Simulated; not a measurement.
# SiC (Moissanite 3C, F-43m) under uniaxial strain along [001], part 3 of 3

Aim: how do the optical modes of SiC (Moissanite 3C, F-43m) shift and split under this strain?

DFT PBE, scalar-relativistic, plane waves, PAW; PAW set soft_1.

So far, mean high-frequency dielectric constant: step 4 (modes at rest) 7.00; step 6 (strain 4 %) 7.10.

## 8. Zone-centre modes of the member: uniaxial strain of -4 % along [001]

The zone-centre modes follow for uniaxial strain of -4 % along [001], with the response to a field.

input.yaml

```yaml
crystal:
  lattice:
    - [0.0, 2.2140032881, 2.1022621204]
    - [2.2140032881, 0.0, 2.1022621204]
    - [2.2140032881, 2.2140032881, 0.0]
  atoms:
    - { symbol: C, position: [0.75, 0.75, 0.75] }
    - { symbol: Si, position: [0.0, 0.0, 0.0] }
kpoints:
  mp_grid: { grid: [12, 12, 12] }
hamiltonian:
  xc: pbe
  pseudopotentials: { kind: paw, paw: { folder: soft_1 } }
scf:
  occupations: { method: fixed }
output:
  eigenvalues: true
phonons:
  method: dfpt
  dielectric: true
  rigid_motions: translations
```

The run is started by

```console
> dft run input.yaml --threads 4 --pin off --max-ram 10240MiB --backend cpu --events-out ev --progress --plain --runs-dir out
```

Numbers of over 12 decimals in the logs are rounded to 6 here.

What it wrote:

```text
[...]
Crystal: 2 atoms, lattice volume = 20.610 Å³
Basis set: ecut = 420 eV, 395 PW (Γ), exchange–correlation on 48×48×48 points (8 copies of the dense FFT grid, shifted against one another)
Bands: 8, of which v1, the nominal top of the filled ones, is band 4 counted from 1 (3 counted from 0)
Symmetry: 8 space group operations
k-points: 868 of 1728 (irreducible under 1 space group operation, time reversal used)
[...]
optical modes at Γ + LO–TO along q̂ = [1.0000, 0.0000, 0.0000]:
      ω (cm⁻¹)  modes    IR ((D/Å)²/amu)
[...]
optical modes at Γ + LO–TO along q̂ = [0.0000, 1.0000, 0.0000]:
      ω (cm⁻¹)  modes    IR ((D/Å)²/amu)
[...]
791.97      1            20.9321
        966.73      1            20.9321
  optical modes at Γ + LO–TO along q̂ = [0.0000, 0.0000, 1.0000]:
      ω (cm⁻¹)  modes    IR ((D/Å)²/amu)
        791.97      2            41.8642
        949.70      1            19.3326
[key lines of the parts left out:]
SCF converged after 8 iterations
Free energy (F): -887.130503 eV
Fermi energy:    9.758950 eV
```

The job ended after 26 s (4 threads of Arm Neoverse V2, shared host; peak memory 0.93 GiB).

Numbers from this step:

```
gap on the k-mesh                                       : 0.8396 eV
sum-rule residual before enforcement                    : 1.60e-4 eV/Å²
miss of the charge sum rule                             : 7.30e-4 e
estimated error of the dielectric tensor                : 0.01979
estimated error of the Born charges                     : 0.009398 e
highest optical mode at the zone centre (no LO-TO term) : 792.0 cm⁻¹
lowest optical zone-centre mode                         : 781.3 cm⁻¹
mean high-frequency dielectric constant                 : 6.986
largest Born charge (third of the trace)                : -2.727 e
mean static dielectric constant                         : 10.38
top of the zone-centre spectrum with the field          : 966.7 cm⁻¹
```

Without the LO-TO term. Patterns of degenerate modes are one choice out of their space. Modes at Γ, with each element's share of the kinetic energy:

```tsv
mode	frequency (cm⁻¹)	symmetry	C %	Si %
1	0.0	acoustic	30	70
2	0.0	acoustic	30	70
3	0.0	acoustic	30	70
4	781.3	B2	70	30
5	792.0	E	70	30
6	792.0	E	70	30
```

Transverse modes. Lines of the infrared spectrum (strongest = 100):

```tsv
position (cm⁻¹)	label	relative intensity
781	B2	46
792	E	100
```

Without the LO-TO term the lowest optical mode is real, 781 cm⁻¹, and the highest lies at 792.0 cm⁻¹.

## 9. The series together

The members are set side by side, also those not shown above.

Stress is positive in compression; energies are extrapolated to zero smearing, and E0 is that at rest; the axis is the direction of the strain; the edges not held and the atoms are relaxed in each cell. State of the crystal along the series:

```tsv
strain (%)	stress along the axis (GPa)	free strain along [100] (%)	free strain along [010] (%)	E - E0 (meV/atom)	gap on mesh (eV)	ε∞ along the axis	ε∞ across the axis, mean	ε0 along the axis	ε0 across the axis, mean	largest Born charge in size, a third of the trace (e)	top mode with the field, highest of q along x, y and z (cm⁻¹)
-4	11.88	1.103	1.103	16.22	0.8396	6.864	7.048	10.14	10.5	2.727	966.7
-3	9.096	0.808	0.808	9.205	0.9708	6.886	7.03	10.18	10.46	2.719	961.5
-2	6.181	0.5257	0.5257	4.126	1.104	6.917	7.016	10.23	10.42	2.712	955.9
-1	3.147	0.2563	0.2563	1.038	1.238	6.955	7.007	10.3	10.4	2.707	950.1
0	-1.62e-4	0	0	0	1.373	7.001	7.001	10.39	10.39	2.702	943.9
1	-3.25	-0.242	-0.242	1.055	1.313	7.056	6.999	10.49	10.38	2.699	940.8
2	-6.587	-0.4715	-0.4715	4.245	1.255	7.118	7.001	10.62	10.39	2.697	937.1
3	-10	-0.6874	-0.6874	9.616	1.198	7.19	7.006	10.76	10.4	2.695	932.6
4	-13.48	-0.8895	-0.8895	17.18	1.143	7.27	7.014	10.92	10.42	2.694	927.4
```

Without the LO-TO term; optical modes are counted from below at rest and tracked from member to member by their patterns, and modes that stay within 0.3 cm⁻¹ of each other stand once; labels, where given, are those at rest; the edges not held and the atoms are relaxed in each cell. Optical modes along the series:

```tsv
strain (%)	optical mode 1 T2, doublet (cm⁻¹)	optical mode 2 T2, singlet (cm⁻¹)
-4	792	781.3
-3	788.3	780.8
-2	784.2	779.6
-1	779.8	777.6
0	774.9	774.9
1	769.7	771.5
2	764.1	767.3
3	758.2	762.4
4	752.1	756.8
```

Value and slope at zero strain of a cubic (a lower polynomial where under five rows exist) through the rows within 2 % of rest. Slopes at rest:

```tsv
mode	frequency (cm⁻¹)	shift per percent of strain (cm⁻¹)	shift per GPa of compressive stress (cm⁻¹)
optical mode 1 T2, doublet	774.9	-5.05	1.58
optical mode 2 T2, singlet	774.9	-3.07	0.96
```

## 10. Results

```
members                                                          : 9
highest optical mode at the zone centre (no LO-TO term), at rest : 774.9 cm⁻¹
Young’s modulus along [001]                                      : 320 GPa
optical mode 1 T2, doublet, shift per percent                    : -5.05 cm⁻¹
optical mode 2 T2, singlet, shift per percent                    : -3.07 cm⁻¹
```

What this shows: The stress changes by 3.20 GPa for each percent, a Young’s modulus of 320 GPa along [001]. For each percent the free edge responds with -0.25 %. The strain lowers the symmetry: the level at 774.9 cm⁻¹ splits, into 792.0 and 781.3 cm⁻¹ at -4 %. Within 2 % of rest optical mode 2 T2, singlet bends away from a straight line, so a single slope holds only near rest. The fastest shift in the table of slopes is -5.0 cm⁻¹ for each percent (optical mode 1 T2, doublet), or 1.6 cm⁻¹ for each GPa of compressive stress. For small strain, the measured shift of a line that Raman or infrared light can see, divided by its slope, estimates the stress, if the state of stress is of this kind. For infrared-active modes these slopes hold for the transverse lines; longitudinal ones carry the field and shift otherwise. These are harmonic frequencies at zero temperature: anharmonic shifts, linewidths and thermal expansion are left out. Only the zone centre was solved, so an instability at another wavevector cannot show here.

[Logs are printed without paths, hosts, clocks, repeated set-up lines and the standing remarks that a program may print on its own settings, such as how far it seeks lower states.]

[Hosts, paths, dates, database ids (printed as entryN), source tags and the programs' standing remarks are cut or masked in the printed files.]
